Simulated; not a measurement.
**Na_Mg (0) in a 42-atom cell of Na2MgCl4 (Pbam)**

Wanted: the geometry of Na_Mg at charge 0 in Na2MgCl4 (Pbam), and the states that it brings. We take a cell of 42 host atoms with 1 Mg taken out and 1 Na put in.

Calculated with an electronic-structure code; plane-wave PAW DFT, PBEsol; relaxation and single points of a defect supercell.

### 1. The structure

The cell holds 42 atoms: 13 Na, 5 Mg and 24 Cl. Cell: a = 6.880 Å, b = 11.789 Å, c = 11.377 Å, α = 90.0°, β = 90.0°, γ = 90.0°. It derives from Na2MgCl4 (space group Pbam). Nearest the centre at fractional (0.500, 0.500, 0.667): Na33 at 0.00 Å, Cl37 at 2.46 Å, Cl38 at 2.46 Å, Cl28 at 2.55 Å, Cl27 at 2.55 Å, Cl42 at 2.55 Å, Cl41 at 2.55 Å, Mg19 at 3.79 Å.

The host's dielectric constants go in as inputs: (2.70, 2.76, 2.77) for the electrons alone, (6.43, 8.70, 6.62) with the ions, computed on the host (DFPT, PBEsol).

The cell's shortest repeat is 6.9 Å.

The run is spin-polarised, with the moment locked to 1 μB.

### 2. Relaxation, PBEsol

The atoms start from small random displacements, which break the site symmetry. Forces are taken at one point at (¼, ¼, ¼). The electron count is odd, so at least one spin is unpaired; this run locks the moment at 1 μB.

Input file q0_M1.relax/input.yaml:

```yaml
crystal:
  lattice:
    - [6.87985061, 0.0, 0.0]
    - [0.0, 11.78917421, 0.0]
    - [0.0, 0.0, 11.37719258]
  atoms:
    - { symbol: Na, position: [0.08588898, 0.6808967, 0.16666667] }
    - { symbol: Na, position: [0.91411102, 0.3191033, 0.16666667] }
    - { symbol: Na, position: [0.41411102, 0.1808967, 0.16666667] }
    - { symbol: Na, position: [0.58588898, 0.8191033, 0.16666667] }
    - { symbol: Mg, position: [0.5, 0.5, 0.0] }
    - { symbol: Mg, position: [0.0, 0.0, 0.0] }
    - { symbol: Cl, position: [0.12053902, 0.19631038, 0.0] }
    - { symbol: Cl, position: [0.87946098, 0.80368962, 0.0] }
    - { symbol: Cl, position: [0.62053902, 0.30368962, 0.0] }
    - { symbol: Cl, position: [0.37946098, 0.69631038, 0.0] }
    - { symbol: Cl, position: [0.23629736, 0.95598211, 0.16666667] }
    - { symbol: Cl, position: [0.76370264, 0.04401789, 0.16666667] }
    - { symbol: Cl, position: [0.73629736, 0.54401789, 0.16666667] }
    - { symbol: Cl, position: [0.26370264, 0.45598211, 0.16666667] }
    - { symbol: Na, position: [0.08588898, 0.6808967, 0.5] }
    - { symbol: Na, position: [0.91411102, 0.3191033, 0.5] }
    - { symbol: Na, position: [0.41411102, 0.1808967, 0.5] }
    - { symbol: Na, position: [0.58588898, 0.8191033, 0.5] }
    - { symbol: Mg, position: [0.5, 0.5, 0.33333333] }
    - { symbol: Mg, position: [0.0, 0.0, 0.33333333] }
    - { symbol: Cl, position: [0.12053902, 0.19631038, 0.33333333] }
    - { symbol: Cl, position: [0.87946098, 0.80368962, 0.33333333] }
    - { symbol: Cl, position: [0.62053902, 0.30368962, 0.33333333] }
    - { symbol: Cl, position: [0.37946098, 0.69631038, 0.33333333] }
    - { symbol: Cl, position: [0.23629736, 0.95598211, 0.5] }
    - { symbol: Cl, position: [0.76370264, 0.04401789, 0.5] }
    - { symbol: Cl, position: [0.73629736, 0.54401789, 0.5] }
    - { symbol: Cl, position: [0.26370264, 0.45598211, 0.5] }
    - { symbol: Na, position: [0.08588898, 0.6808967, 0.83333333] }
    - { symbol: Na, position: [0.91411102, 0.3191033, 0.83333333] }
    - { symbol: Na, position: [0.41411102, 0.1808967, 0.83333333] }
    - { symbol: Na, position: [0.58588898, 0.8191033, 0.83333333] }
    - { symbol: Na, position: [0.5, 0.5, 0.66666667] }
    - { symbol: Mg, position: [0.0, 0.0, 0.66666667] }
    - { symbol: Cl, position: [0.12053902, 0.19631038, 0.66666667] }
    - { symbol: Cl, position: [0.87946098, 0.80368962, 0.66666667] }
    - { symbol: Cl, position: [0.62053902, 0.30368962, 0.66666667] }
    - { symbol: Cl, position: [0.37946098, 0.69631038, 0.66666667] }
    - { symbol: Cl, position: [0.23629736, 0.95598211, 0.83333333] }
    - { symbol: Cl, position: [0.76370264, 0.04401789, 0.83333333] }
    - { symbol: Cl, position: [0.73629736, 0.54401789, 0.83333333] }
    - { symbol: Cl, position: [0.26370264, 0.45598211, 0.83333333] }
  host:
    repeats: [1, 1, 3]
    atoms:
      - { symbol: Na, position: [0.08588898, 0.6808967, 0.5] }
      - { symbol: Na, position: [0.91411102, 0.3191033, 0.5] }
      # ... 12 more atoms of the perfect host
basis:
  ecutwfc: 420
  xc_grid: 2
hamiltonian:
  xc: pbesol
kpoints:
  mp_grid: { grid: [1, 1, 1], shift: [0.25, 0.25, 0.25] }
magnetization:
  spin_polarized: true
  initial_magnetization: 1
  spin_locking: { lock_magnetization: hard }
scf:
  occupations: { method: fixed }
  max_iter: 60
output:
  forces: true
  charged_corrections:
    epsilon: [2.7, 2.76, 2.77]
    static_epsilon: [6.43, 8.7, 6.62]
    defect_position: [0.5, 0.5, 0.666667]
relax:
  f_tol: 0.02
  max_steps: 80
  random_displacement: { seed: 8355 }
checkpoint:
  write: "../q0_M1.relax.run"
  compress: false
  write_wavefunctions: true
  write_every: 100000
```

Run with:

```sh
> dft run input.yaml --threads 2 --pin off --max-ram 3768MiB --backend cpu --events-out ev --progress --plain --runs-dir out
```

Numbers of over 12 decimals in the logs are rounded to 6 here.

The program printed:

```text
[... repeated set-up lines and file paths are left out, and long positions are rounded to six places ...]
Engine: dft, aarch64-unknown-linux-gnu
Pseudopotentials: kind: paw
Pseudopotential: Na, paw, valence charge 9, recommended cutoff 420 eV (normal), Na.paw
Pseudopotential: Mg, paw, valence charge 10, recommended cutoff 420 eV (normal), Mg.paw
Pseudopotential: Cl, paw, valence charge 7, recommended cutoff 420 eV (normal), Cl.paw
Functional definition: PBEsol
  exchange = pbesol_x
  correlation = pbesol_c
Crystal: 42 atoms, lattice volume = 922.779 Å³
Basis set: ecut = 420 eV, 18023 PW (Γ), exchange–correlation on 96×160×160 points (8 copies of the dense FFT grid, shifted against one another)
Bands: 210, of which v1, the nominal top of the filled ones, is band 168 counted from 1 (167 counted from 0)
Symmetry: 1 space group operations
k-points: 1
Non-local potential: Na, projectors of the file, l = 0: 3, l = 1: 2, l = 2: 1
Non-local potential: Mg, projectors of the file, l = 0: 3, l = 1: 2, l = 2: 1
Non-local potential: Cl, projectors of the file, l = 0: 2, l = 1: 2, l = 2: 2
PAW form: soft (Blöchl's): semilocal exchange-correlation on the pseudo side does not see the compensation charge
PAW frozen core: Na, regenerated for the run's functional, and the local potential with it (the file was generated under x = pbe(κ = 0.804, μ = 0.219515), c = pbe(β = 0.066725))
PAW frozen core: Mg, regenerated for the run's functional, and the local potential with it (the file was generated under x = pbe(κ = 0.804, μ = 0.219515), c = pbe(β = 0.066725))
PAW frozen core: Cl, regenerated for the run's functional, and the local potential with it (the file was generated under x = pbe(κ = 0.804, μ = 0.219515), c = pbe(β = 0.066725))
PAW one-centre angular grid: Na, 110 points (default); XC on 64 Gauss nodes
PAW one-centre angular grid: Mg, 110 points (default); XC on 64 Gauss nodes
PAW one-centre angular grid: Cl, 110 points (default); XC on 64 Gauss nodes
Initial density: superposition of atomic densities (chi_scale 0.1, normalization cell, long waves kept (reshape's long-wave potential 0.06 eV rms))
Starting moments: Σ|m| = 1 μB on 42 of 42 sites
Initial wavefunctions: pseudopotential atomic-orbital guess
Functional: x = pbesol(κ = 0.804, μ = 0.123457), c = pbesol(β = 0.046)
SCF iter   1: F=—  HF=-54296.324782 eV  |F-HF|=—  |Δ(HF+E_count)|=         —  Δρ=3.37e-2 (↑3.05e-2 ↓3.37e-2)  dr2=3.56e1  dr2_m=4.37e-2  M=1.000 μB ∫|m|=1.017 μB  β_m=0.30  ethr=3.10e-3  ⟨swp⟩=5.0  Hψ=1206  notcnv=0  defer=76
preconditioner: auto → Resta (q_TF=auto, 2.304 Å⁻¹)  ε∞=3.1  [insulator: Δε(μ)=0.077 eV  Ē_g=11.586 eV  n_scr=192 (ndim 8)  ℏωp=16.9 eV  f_vac=0.018  ε∞_Penn≈3.1]
spin=Collinear: Resta preconditioning applied to the charge; magnetization (m = ρ↑ − ρ↓) channel mixes plain (no charge-response kernel on spin).
SCF iter   2: F=—  HF=-54286.114146 eV  |F-HF|=—  |Δ(HF+E_count)|=    1.02e1  Δρ=2.13e-2 (↑1.86e-2 ↓2.13e-2)  dr2=1.53e1  dr2_m=6.72e-2  M=1.000 μB ∫|m|=1.035 μB  β_m=0.53  ethr=3.10e-3  ⟨swp⟩=2.0  Hψ=725  notcnv=0  defer=77
SCF iter   3: F=—  HF=-54279.903128 eV  |F-HF|=—  |Δ(HF+E_count)|=    6.21e0  Δρ=9.62e-3 (↑4.77e-3 ↓9.62e-3)  dr2=3.97e0  dr2_m=1.14e-1  M=1.000 μB ∫|m|=1.081 μB  β_m=0.52  ethr=3.10e-3  ⟨swp⟩=3.5  Hψ=683  notcnv=0  defer=79
SCF iter   4: F=—  HF=-54279.048325 eV  |F-HF|=—  |Δ(HF+E_count)|=   8.55e-1  Δρ=5.60e-3 (↑2.79e-3 ↓5.60e-3)  dr2=1.05e0  dr2_m=4.72e-2  M=1.000 μB ∫|m|=1.057 μB  β_m=0.72  ethr=1.18e-3  ⟨swp⟩=2.5  Hψ=454  notcnv=0  defer=80
SCF iter   5: F=—  HF=-54278.914322 eV  |F-HF|=—  |Δ(HF+E_count)|=   1.34e-1  Δρ=5.27e-3 (↑1.50e-3 ↓5.27e-3)  dr2=8.71e-1  dr2_m=4.42e-2  M=1.000 μB ∫|m|=1.053 μB  β_m=0.63  ethr=3.12e-4  ⟨swp⟩=3.5  Hψ=508  notcnv=0  defer=81
SCF iter   6: F=—  HF=-54278.835366 eV  |F-HF|=—  |Δ(HF+E_count)|=   7.90e-2  Δρ=4.85e-3 (↑6.53e-4 ↓4.85e-3)  dr2=6.98e-1  dr2_m=4.60e-2  M=1.000 μB ∫|m|=1.056 μB  β_m=0.49  ethr=2.60e-4  ⟨swp⟩=2.0  Hψ=463  notcnv=0  defer=81
SCF iter   7: F=—  HF=-54278.833839 eV  |F-HF|=—  |Δ(HF+E_count)|=   1.53e-3  Δρ=4.21e-3 (↑5.49e-4 ↓4.21e-3)  dr2=4.93e-1  dr2_m=3.44e-2  M=1.000 μB ∫|m|=1.059 μB  β_m=0.48  ethr=2.08e-4  ⟨swp⟩=2.5  Hψ=352  notcnv=0  defer=81
SCF iter   8: F=—  HF=-54278.819924 eV  |F-HF|=—  |Δ(HF+E_count)|=   1.39e-2  Δρ=2.68e-3 (↑3.70e-4 ↓2.68e-3)  dr2=1.92e-1  dr2_m=1.44e-2  M=1.000 μB ∫|m|=1.055 μB  β_m=0.48  ethr=1.47e-4  ⟨swp⟩=1.0  Hψ=344  notcnv=0  defer=81
SCF iter   9: F=—  HF=-54278.814387 eV  |F-HF|=—  |Δ(HF+E_count)|=   5.54e-3  Δρ=1.17e-3 (↑2.27e-4 ↓1.17e-3)  dr2=2.83e-2  dr2_m=2.72e-3  M=1.000 μB ∫|m|=1.053 μB  β_m=0.50  ethr=5.74e-5  ⟨swp⟩=2.5  Hψ=350  notcnv=0  defer=81
SCF iter  10: F=—  HF=-54278.813338 eV  |F-HF|=—  |Δ(HF+E_count)|=   1.05e-3  Δρ=3.53e-4 (↑1.33e-4 ↓3.53e-4)  dr2=2.81e-3  dr2_m=2.69e-4  M=1.000 μB ∫|m|=1.054 μB  β_m=0.55  ethr=8.44e-6  ⟨swp⟩=2.5  Hψ=429  notcnv=0  defer=81
SCF iter  11: F=—  HF=-54278.813984 eV  |F-HF|=—  |Δ(HF+E_count)|=   6.46e-4  Δρ=3.19e-4 (↑7.26e-5 ↓3.19e-4)  dr2=2.31e-3  dr2_m=1.95e-4  M=1.000 μB ∫|m|=1.053 μB  β_m=0.56  ethr=8.38e-7  ⟨swp⟩=2.0  Hψ=516  notcnv=0  defer=81
SCF iter  12: F=—  HF=-54278.814196 eV  |F-HF|=—  |Δ(HF+E_count)|=   2.12e-4  Δρ=1.45e-4 (↑3.24e-5 ↓1.45e-4)  dr2=5.40e-4  dr2_m=4.15e-5  M=1.000 μB ∫|m|=1.054 μB  β_m=0.55  ethr=6.89e-7  ⟨swp⟩=2.0  Hψ=424  notcnv=0  defer=81
SCF iter  13: F=—  HF=-54278.814248 eV  |F-HF|=—  |Δ(HF+E_count)|=   5.23e-5  Δρ=8.04e-5 (↑2.15e-5 ↓8.04e-5)  dr2=2.03e-4  dr2_m=1.15e-5  M=1.000 μB ∫|m|=1.055 μB  β_m=0.46  ethr=1.61e-7  ⟨swp⟩=2.0  Hψ=427  notcnv=0  defer=81
SCF iter  14: F=—  HF=-54278.814261 eV  |F-HF|=—  |Δ(HF+E_count)|=   1.33e-5  Δρ=2.05e-5 (↑1.22e-5 ↓2.05e-5)  dr2=1.29e-5  dr2_m=4.44e-7  M=1.000 μB ∫|m|=1.055 μB  β_m=0.70  ethr=6.05e-8  ⟨swp⟩=2.0  Hψ=423  notcnv=0  defer=81
SCF iter  15: F=—  HF=-54278.814285 eV  |F-HF|=—  |Δ(HF+E_count)|=   2.36e-5  Δρ=6.33e-6 (↑3.10e-6 ↓6.33e-6)  dr2=1.45e-6  dr2_m=8.38e-8  M=1.000 μB ∫|m|=1.055 μB  β_m=0.72  ethr=2.99e-9  ⟨swp⟩=3.0  Hψ=1032  notcnv=0
SCF iter  16: F=—  HF=-54278.814286 eV  |F-HF|=—  |Δ(HF+E_count)|=   1.34e-6  Δρ=5.11e-6 (↑1.36e-6 ↓5.11e-6)  dr2=6.93e-7  dr2_m=5.20e-8  M=1.000 μB ∫|m|=1.055 μB  β_m=0.64  ethr=4.32e-10  ⟨swp⟩=3.0  Hψ=784  notcnv=0
SCF iter  17: F=—  HF=-54278.814286 eV  |F-HF|=—  |Δ(HF+E_count)|=   1.12e-7  Δρ=4.53e-6 (↑1.08e-6 ↓4.53e-6)  dr2=5.43e-7  dr2_m=4.38e-8  M=1.000 μB ∫|m|=1.055 μB  β_m=0.57  ethr=2.07e-10  ⟨swp⟩=2.0  Hψ=763  notcnv=0
SCF iter  18: F=-54278.814286 eV  HF=-54278.814286 eV  |F-HF|=5.11e-8  |Δ(HF+E_count)|=   1.61e-8  Δρ=2.23e-6 (↑5.39e-7 ↓2.23e-6)  dr2=9.47e-8  dr2_m=1.02e-8  M=1.000 μB ∫|m|=1.055 μB  ethr=1.62e-10  ⟨swp⟩=2.0  Hψ=441  notcnv=0
SCF 1 converged in 18 iterations: F = -54278.814286 eV  dr2 = 9.47e-8
  greatest PAW one-centre occupation: 1.000 electrons in one spin orbital (limit 2), on the Mg atom at site 5 (counted from 0), in its partial waves of l = 0
relax step   1: F+E_penalty+E_count = -54278.81428641 eV  Δ(F+E_penalty+E_count) = +0.000e0 eV  max|allowed force component| = 1.126e0 eV/Å  Δτ_max = 0.0000 Å  (18 SCF iters, dr2 threshold 1.00e-5 eV, accepted)
[... the SCF cycles and remarks between the steps are left out from here to the last step ...]
relax step   2: F+E_penalty+E_count = -54279.47616929 eV  Δ(F+E_penalty+E_count) = -6.619e-1 eV  max|allowed force component| = 4.347e-1 eV/Å  Δτ_max = 0.1779 Å  (10 SCF iters, dr2 threshold 7.93e-5 eV, accepted)
relax step   3: F+E_penalty+E_count = -54279.64267912 eV  Δ(F+E_penalty+E_count) = -1.665e-1 eV  max|allowed force component| = 4.117e-2 eV/Å  Δτ_max = 0.1224 Å  (9 SCF iters, dr2 threshold 1.18e-5 eV, accepted)
relax step   4: F+E_penalty+E_count = -54279.64540343 eV  Δ(F+E_penalty+E_count) = -2.724e-3 eV  max|allowed force component| = 2.646e-2 eV/Å  Δτ_max = 0.0434 Å  (10 SCF iters, accepted)
SCF iter   1: F=—  HF=-54279.649403 eV  |F-HF|=—  |Δ(HF+E_count)|=         —  Δρ=5.32e-4 (↑4.06e-4 ↓5.32e-4)  dr2=8.67e-3  dr2_m=1.70e-4  M=1.000 μB ∫|m|=1.060 μB  β_m=0.30  ethr=1.95e-5  ⟨swp⟩=5.0  Hψ=712  notcnv=0  defer=81
SCF iter   2: F=—  HF=-54279.647905 eV  |F-HF|=—  |Δ(HF+E_count)|=   1.50e-3  Δρ=3.36e-4 (↑2.92e-4 ↓3.36e-4)  dr2=2.86e-3  dr2_m=2.12e-5  M=1.000 μB ∫|m|=1.060 μB  β_m=0.47  ethr=2.59e-6  ⟨swp⟩=1.0  Hψ=448  notcnv=0  defer=81
SCF iter   3: F=—  HF=-54279.647057 eV  |F-HF|=—  |Δ(HF+E_count)|=   8.49e-4  Δρ=2.29e-4 (↑1.07e-4 ↓2.29e-4)  dr2=1.48e-3  dr2_m=7.36e-5  M=1.000 μB ∫|m|=1.059 μB  β_m=0.45  ethr=8.53e-7  ⟨swp⟩=2.5  Hψ=611  notcnv=0  defer=81
SCF iter   4: F=—  HF=-54279.646851 eV  |F-HF|=—  |Δ(HF+E_count)|=   2.06e-4  Δρ=9.62e-5 (↑4.39e-5 ↓9.62e-5)  dr2=2.62e-4  dr2_m=1.34e-5  M=1.000 μB ∫|m|=1.059 μB  β_m=0.43  ethr=4.41e-7  ⟨swp⟩=2.0  Hψ=425  notcnv=0  defer=77
SCF iter   5: F=—  HF=-54279.646829 eV  |F-HF|=—  |Δ(HF+E_count)|=   2.17e-5  Δρ=1.99e-5 (↑1.53e-5 ↓1.99e-5)  dr2=1.49e-5  dr2_m=3.80e-7  M=1.000 μB ∫|m|=1.059 μB  β_m=0.51  ethr=7.81e-8  ⟨swp⟩=1.0  Hψ=344  notcnv=0  defer=76
SCF iter   6: F=—  HF=-54279.646600 eV  |F-HF|=—  |Δ(HF+E_count)|=   2.29e-4  Δρ=1.54e-5 (↑7.29e-6 ↓1.54e-5)  dr2=7.66e-6  dr2_m=3.50e-7  M=1.000 μB ∫|m|=1.059 μB  β_m=0.48  ethr=4.45e-9  ⟨swp⟩=2.0  Hψ=610  notcnv=0  defer=76
SCF iter   7: F=—  HF=-54279.646600 eV  |F-HF|=—  |Δ(HF+E_count)|=   1.03e-8  Δρ=6.11e-6 (↑4.20e-6 ↓6.11e-6)  dr2=1.08e-6  dr2_m=3.67e-8  M=1.000 μB ∫|m|=1.059 μB  β_m=0.51  ethr=2.29e-9  ⟨swp⟩=1.5  Hψ=375  notcnv=0  defer=76
SCF iter   8: F=—  HF=-54279.646600 eV  |F-HF|=—  |Δ(HF+E_count)|=   2.31e-7  Δρ=2.70e-6 (↑2.02e-6 ↓2.70e-6)  dr2=2.20e-7  dr2_m=5.37e-9  M=1.000 μB ∫|m|=1.059 μB  β_m=0.55  ethr=3.23e-10  ⟨swp⟩=2.0  Hψ=403  notcnv=0  defer=76
SCF iter   9: F=-54279.646600 eV  HF=-54279.646600 eV  |F-HF|=1.89e-8  |Δ(HF+E_count)|=   1.10e-7  Δρ=6.87e-7 (↑5.58e-7 ↓6.87e-7)  dr2=1.85e-8  dr2_m=2.82e-10  M=1.000 μB ∫|m|=1.059 μB  ethr=2.99e-11  ⟨swp⟩=3.0  Hψ=1062  notcnv=0
SCF 5 converged in 9 iterations: F = -54279.646600 eV  dr2 = 1.85e-8
relax step   5: F+E_penalty+E_count = -54279.64660037 eV  Δ(F+E_penalty+E_count) = -1.197e-3 eV  max|allowed force component| = 8.142e-3 eV/Å  Δτ_max = 0.0129 Å  (9 SCF iters, accepted)
NSCF: frozen V_eff on 1 k-points
the band table was solved once a step of the walk had ended and its energy, with any forces and stress, was formed, with the checks that follow a solve (2022 applications of the Hamiltonian). They found nothing against the state; [...]
SCF converged after 9 iterations
Stability checked in part: among states of this total moment the steps that led to this state did not find it unstable. No probe was made; neither looks for a lower state of another moment (fixed_total_moment; see scf.lower_state_search)
Magnetization: 1.0000 μB (168.0000 up, 167.0000 down)
Absolute magnetization: 1.0593 μB (∫|ρ↑−ρ↓|, with the PAW one-centre terms)
Spin contamination: 0.0003 ħ² per cell (⟨S²⟩ above its minimum at these occupations)
Per-site moments (μB) at R_I (Å): [(0.000158479, 1.142079), (0.000159538, 1.142303), (3.168278055470715e-5, 1.139881), [... 39 left out ...]
Free energy (F): -54279.646600 eV
Harris-Foulkes:  -54279.646600 eV  (|F-HF|=1.89e-8)
Internal energy: -54279.646600 eV  (E = F + TS)
E sigma→0 (E₀):  -54279.646600 eV
Fermi energy:    1.726053 (↑ 1.726053, ↓ 1.699346) eV
--- Per-component energies (eV) ---
  E_band       = -5027.076096
  E_kinetic    = 5833.289437
  E_local      = -31586.145473  (includes V_loc(G=0)·N_el)
  E_nonlocal   = 2680.558884
  E_hartree    = 11192.829594
  E_xc         = -3197.815412
  E_vxc        = -3760.283217  (∫ρ·V_xc dr)
  E_paw        = -20106.999703  (= ΣΔE_a)
  E_vpaw       = -580.157275  (= ΣTr[D̂ρ^β])
  E_aug_tail   = 0.002023  (compensation charges beyond the density's cutoff)
  E_ewald      = -19098.253652
  E_core_change = 2.887701  (= ΣΔE_core)
  E_smearing   = -0.000000  (= −TS)
  E_closure    = 0.000000  (closes the sum)
  Σ components = -54279.646600   (vs F -54279.646600, Δ=0.00e0)
--- Forces (eV/Å), atoms counted from 1 ---
  atom   1  Na     0.00102893     0.00113136     0.00046948
  atom   2  Na    -0.00168034    -0.00244998     0.00087476
  [... 2 atoms left out ...]
  atom   5  Mg    -0.00161073    -0.00123091    -0.00137010
  [... 13 atoms left out ...]
  atom  19  Mg    -0.00153475    -0.00216881     0.00428973
  [... 7 atoms left out ...]
  atom  27  Cl    -0.00230161     0.00079638    -0.00297751
  atom  28  Cl     0.00045925     0.00237190     0.00005911
  [... 1 atom left out ...]
  atom  30  Na     0.00048624     0.00019443    -0.00029727
  [... 2 atoms left out ...]
  atom  33  Na     0.00285987     0.00061510    -0.00064228
  [... 3 atoms left out ...]
  atom  37  Cl    -0.00186109     0.00076718    -0.00040855
  atom  38  Cl    -0.00388778    -0.00256494    -0.00103215
  [... 2 atoms left out ...]
  atom  41  Cl    -0.00283927    -0.00174918     0.00042871
  atom  42  Cl    -0.00246443     0.00230657    -0.00020522
  max |Σ_I F_I| component: 1.16e-4 eV/Å
--- Band table (eV) ---
  k-point 0 ↑: bands = ["-71.3968", "-71.3538", "-71.3529", "-71.1806", [... 202 left out ...] "11.3692", "11.4127", "11.4810", "11.5111"]
  k-point 0 ↓: bands = ["-71.3970", "-71.3539", "-71.3530", "-71.1807", [... 202 left out ...] "11.3812", "11.4243", "11.4984", "11.5231"]
--- Relaxed structure (5 steps of the walk, 5 accepted, 0 SCFs on fresh bases) ---
  F+E_penalty+E_count = -54279.64660037 eV   max|allowed force component| = 8.142e-3 eV/Å
  atoms:
    - { symbol: Na, position: [0.082449, 0.676792, 0.167173] }
    - { symbol: Na, position: [0.916788, 0.322803, 0.167341] }
    [... 2 atoms left out ...]
    - { symbol: Mg, position: [0.500256, 0.499779, 0.002025] }
    [... 13 atoms left out ...]
    - { symbol: Mg, position: [0.499345, 0.499552, 0.332528] }
    [... 7 atoms left out ...]
    - { symbol: Cl, position: [0.745840, 0.547347, 0.484416] }
    - { symbol: Cl, position: [0.253927, 0.451738, 0.484841] }
    [... 1 atom left out ...]
    - { symbol: Na, position: [0.914436, 0.322796, 0.836174] }
    [... 2 atoms left out ...]
    - { symbol: Na, position: [0.499733, 0.499736, 0.667335] }
    [... 3 atoms left out ...]
    - { symbol: Cl, position: [0.637283, 0.286183, 0.666625] }
    - { symbol: Cl, position: [0.362291, 0.713212, 0.667999] }
    [... 2 atoms left out ...]
    - { symbol: Cl, position: [0.746034, 0.547388, 0.849844] }
    - { symbol: Cl, position: [0.254168, 0.451610, 0.850169] }
```

Elapsed: 2.8 min, on 2 threads of Arm Neoverse V2, shared host; peak memory 2.1 GiB.

Relaxation path:

```csv
step,energy less that of the first step (eV),largest force component (eV/Å)
1,0.0000,1.1262
2,-0.6619,0.4347
3,-0.8284,0.0412
4,-0.8311,0.0265
5,-0.8323,0.0081
```

The atoms that moved most (Å, from the sites as typed, ahead of the random displacement, the mean shift of all atoms taken out):

```csv
atom,dx,dy,dz,length
Cl37,0.118,-0.203,-0.007,0.235
Cl38,-0.115,0.203,0.008,0.233
Cl27,0.068,0.043,-0.184,0.201
Cl42,-0.063,-0.048,0.185,0.201
Cl41,0.070,0.043,0.181,0.199
Cl28,-0.065,-0.047,-0.179,0.196
Na30,0.005,0.047,0.025,0.054
Na15,-0.004,-0.047,-0.024,0.053
```

The largest force component ends at 0.0081 eV/Å, within the tolerance of 0.02 eV/Å. The energy fell by 0.83 eV, counted from the randomly displaced start.

Neighbours of Na33 at the end:

```csv
atom,distance (Å)
Cl38,2.688
Cl37,2.690
Cl28,2.737
Cl41,2.738
Cl42,2.739
Cl27,2.741
Mg5,3.808
Mg19,3.809
```

(Part 1 of 3 ends here.)

[Logs are printed without paths, hosts, clocks, repeated set-up lines and the standing remarks that a program may print on its own settings, such as how far it seeks lower states.]

[Hosts, paths, dates, database ids (printed as entryN), source tags and the programs' standing remarks are cut or masked in the printed files.]

[A defect's name tells the site on which it was built; relaxed atoms can leave that site.]

[For some hosts the program warned that the k-mesh of the response run may be too coarse for force constants and the static dielectric constant; such warnings are not shown here.]
